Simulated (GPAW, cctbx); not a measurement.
## How far are the atoms of AlNi from free atoms?

Question: by how much does bonding change the X-ray structure factors of AlNi, how firmly does DFT give the change, and what does a routine refinement make of it?

**The experiment.** Quantitative convergent-beam electron diffraction near zone axes, 10 to 20 patterns a value, Debye–Waller factors refined with them and taken out (X. Sang, A. Kulovits, G. Wang and J. Wiezorek, arXiv:1210.6381 (2012)). Static X-ray structure factors in e per cell: 100 13.722 ± 0.008, 110 28.98 ± 0.02.

The cell is fixed at the measured lattice constants. All numbers below are calculated, apart from the measured values cited.

Structure: Pm-3m (no. 221), a = 2.8870 Å, b = 2.8870 Å, c = 2.8870 Å, α = 90.00°, β = 90.00°, γ = 90.00°.

| atom | mult. | x | y | z |
| --- | --- | --- | --- | --- |
| Ni1 | 1 | 0 | 0 | 0 |
| Al1 | 1 | 1/2 | 1/2 | 1/2 |

## 1. The all-electron density

X-rays see the whole electron density, so the PAW density is rebuilt with its core regions. Subtracting spherical free atoms from the same code cancels the cores and leaves the deformation density Δρ, the part due to bonding.

Settings: PBE, 700 eV, 14×14×14 k-points, Fermi–Dirac width 0.05 eV; primitive cell of 2 atoms.

```console
$ OMP_NUM_THREADS=1 mpirun -n 4 gpaw python run.py > gpaw.log
```

```text
|iter:   1|       0s |  -12.614698 | +0.56 |       |
|iter:   2|       1s |  -12.425522 | -1.44 | -1.27 |
|iter:   3|       3s |  -12.286229 | -2.11 | -1.39 |
...
|iter:   7|       9s |  -12.330985c| -4.11 | -2.60 |
|iter:   8|      10s |  -12.330986c| -6.49 | -3.98 |
|iter:   9|      11s |  -12.330985c| -7.85c| -4.34c|
```

```text
grid (36, 36, 36)  electrons 41.000  moved by bonding 0.252 e
deformation density beyond 0.5 A of the nuclei: max 0.114, min -0.069 e/A^3
atom        x       y       z   Voronoi charge  moment
Ni1    0.0000  0.0000  0.0000     -0.190       0.00
Al2    0.5000  0.5000  0.5000      0.190       0.00
mean inner potential of superposed free atoms 24.164 V
total magnetic moment 0.000 muB
```

Deformation density in a plane through the shortest contact of the Ni atom at the origin, in 0.01 e/Å³ (clipped at ±99); x from -1.6 to 4.1 Å, y from 2.4 down to -2.4 Å:

```text
  .  11   1   2  -3  -6   .   .  -6  -2   2   3   .   .   .   2
  .   6   0   1  -2  -6   .   .  -6  -2   2   0  10   .   7   0
  1  -2   1   1   0  -3  -5  -6  -3   0   1   1   1   2  -2   0
  2   1   1   1   2   1   0   0   0   0   0   0   2   2   1   1
  0   2   1  -2   0   1   1   1   0  -2  -5  -5  -3   0   1   1
 -2   1   0   5   .  11   1   2  -1  -6  -6   .  -6  -3   1   0
 -3   1   1  11   .   .   5   2  -1  -6   .   .  -5  -4   1   1
 -3   1   0   7   .   6   0   2   0  -5  -5   .  -7  -3   1   1
 -1   1   2   1   1  -2   0   1   1  -1  -4  -5  -4  -1   1   2
  0   0   0   1   2   1   1   1   1   2   1   0   0   0   0   0
 -2  -5  -6  -4  -1   1   1  -1  -1   2   0   2   1  -1  -5  -6
 -5  -6   .  -6  -5   0   1   2   .   .   6   1   1  -4  -6   .
 -5   .   .   .  -6   0   1   8   .   .  11   1   1  -5  -5   .
```

Atoms in or within 0.15 Å of the plane: Ni (3.3, 2.4), Ni (1.7, -2.4), Ni (0.0, 0.0), Al (2.5, 0.0), Al (0.8, 2.4), Al (-0.8, -2.4) Å. Dots mark points within about 0.45 Å of a nucleus; large values next to them are atomic features.

Ni gains most (-0.19 e) and Al loses most (+0.19 e), as electronegativity suggests. Along the shortest contact from the Ni atom at the map's origin, Ni–Al at 2.50 Å, Δρ is +0.01 e/Å³ at the midpoint; the highest value on the line, +0.11, lies at the edge of the range, 0.5 Å from Ni, and is an atomic rather than a bond feature: little piles up between the atoms. At the midpoints of other shortest contacts it is +0.01 (Ni–Ni, 2.89 Å) and 0.00 (Al–Al, 2.89 Å) e/Å³. Point values carry grid noise of about 0.01 e/Å³. The run needed 9 iterations, 20 s on 4 cores of Arm Neoverse N1 (shared host), peak memory 0.74 GiB.

## 2. From the density to structure factors

The Fourier components of Δρ, added to those of the free atoms, give the static X-ray structure factors; the Mott–Bethe relation turns them into the Fourier components V of the potential that fast electrons feel.

```text
static structure factors of the conventional cell: F in electrons, V (Mott-Bethe) in volts
   h  k  l      d  |F| table  |F| free   |F| DFT   change   |V| free  |V| DFT  change %
   0  1  0  2.8870    13.505    13.446    13.651    0.206     2.468    2.141    -13.2
   0  1  1  2.0414    29.102    28.975    28.931   -0.044     9.545    9.581      0.4
   1  1  1  1.6668    10.828    10.733    10.765    0.032     2.258    2.241     -0.8
   0  2  0  1.4435    24.547    24.443    24.452    0.009     6.572    6.568     -0.1
   0  2  1  1.2911     9.035     9.006     8.992   -0.014     1.903    1.908      0.2
   1  2  1  1.1786    21.389    21.334    21.378    0.044     5.204    5.192     -0.2
   0  2  2  1.0207    19.000    18.974    18.998    0.024     4.371    4.366     -0.1
   0  3  0  0.9623     7.028     7.046     7.006   -0.040     1.403    1.410      0.5
   1  2  2  0.9623     7.028     7.046     7.024   -0.022     1.403    1.407      0.3
   0  3  1  0.9129    17.128    17.123    17.114   -0.009     3.791    3.792      0.0
```

The largest X-ray change is +0.21 e on 010, 1.5 % of |F|. For electrons V goes as (Z − F)/g², so a change of F counts against Z − F, which is small at low angle and wherever the atoms' terms cancel: |V| of 010 moves by -13.2 % (2.47 to 2.14 V) against +1.5 % in |F|. The tabulated Hartree–Fock atoms differ from the free DFT atoms by up to 0.13 e, so the choice of reference atom matters too.

Against the measurement (e per cell):

```csv
hkl,measured,s.u.,free atoms,PBE,error
100,13.722,0.008,13.446,13.651,-0.071
110,28.98,0.02,28.975,28.931,-0.049
```

R = Σ|ΔF|/ΣF goes from 0.66 % for free atoms to 0.28 % with bonding; the worst miss is 100, -0.071 e, 8.9 s.u.

## 3. The functional ladder

The same geometry is run with other functionals, to see whether the bonding signal is larger than the spread between approximations. Free atoms are LDA for LDA and PBE otherwise; meta-GGAs and hybrids keep PBE cores. Any other changed setting is in the row's label.

```csv
run,ΔF 010 (e),ΔF 011 (e),ΔF 121 (e),q(Ni) (e),moved (e),R vs measured (%),time
PBE,+0.206,-0.044,+0.044,-0.190,0.252,0.28,20 s
LDA,+0.215,-0.039,+0.039,-0.200,0.254,0.26,20 s
RPBE,+0.209,-0.045,+0.052,-0.190,0.263,0.27,22 s
revPBE,+0.209,-0.045,+0.050,-0.191,0.261,0.28,22 s
SCAN,+0.236,-0.051,+0.050,-0.227,0.280,0.23,71 s
r2SCAN,+0.232,-0.044,+0.056,-0.205,0.270,0.22,50 s
```

At the base's settings ΔF(010) spans +0.206 to +0.236 e, a spread of 15 % of the PBE value; over the three listed reflections the spread is at most 39 %, so the sign holds and the size hangs on the functional. Against experiment the order is r2SCAN (0.22 %), SCAN (0.23 %), LDA (0.26 %) and RPBE (0.27 %), last PBE (0.28 %). The mean s.u. is 0.07 % on the same scale. Times are from shared hosts.

## 4. What a spherical-atom refinement makes of it

Routine crystallography fits spherical atoms. To see the bias, intensities are simulated from tabulated atoms plus the DFT change ΔF, so that bonding alone can misfit (1574 reflections of the full sphere, merged to the counts below, to 0.4 Å, 1 % proportional noise plus counting noise, assumed isotropic U as listed, Δρ smeared by the mean U) and refined with cctbx over different ranges.

```
                    range  data      R1  GooF  U Ni1 (true 0.0047)  U Al1 (true 0.006)  largest shift (Å)  Δρ max, min (e/Å³)
                 all data    63  0.0029  1.34               0.0047              0.0059             0.0000         0.16, -0.13
 low resolution, d > 0.84    11  0.0033  1.81               0.0049              0.0058             0.0000         0.03, -0.09
     high order, d < 0.75    49  0.0024  0.95               0.0046              0.0059             0.0000         0.06, -0.06
occupancies free, d > 0.7    17  0.0028  1.62               0.0048              0.0058             0.0000         0.03, -0.10
```

With all data GooF is 1.34, so the misfit of spherical atoms stands above the noise; the top residual peak lies 0.00 Å from Ni and 2.50 Å from Al, on the atom. No U is off by more than 3 s.u. at low resolution. Symmetry fixes every coordinate, so the shifts are zero by construction. With Ni1 held at 1 and the scale free, the other occupancies refine to Al1 0.998(0.004), within three s.u. of full.

## 5. Answer

Bonding moves 0.25 e in the primitive cell of AlNi and changes the structure factors of the conventional cell in the table above by at most 0.21 e (010, 1.5 %). That takes R against the measured values from 0.66 to 0.28 %, though 110 gets worse. The shortest bond, Ni–Al, has Δρ = +0.01 e/Å³ at its midpoint. At the base's settings ΔF(010) spans +0.206 to +0.236 e, a spread of 15 % of the PBE value; over the three listed reflections the spread is at most 39 %, so the sign holds and the size hangs on the functional. With all data GooF is 1.34, so the misfit of spherical atoms stands above the noise. Limits: static density, frozen cores, no spin–orbit coupling.

[Outputs are excerpts: Python notices, other lines and further rows are left out; steps that failed or that the build refused (PBEsol, TPSS) are not shown.]

[Logs are printed without paths, hosts, clocks, repeated set-up lines and the standing remarks that a program may print on its own settings, such as how far it seeks lower states.]
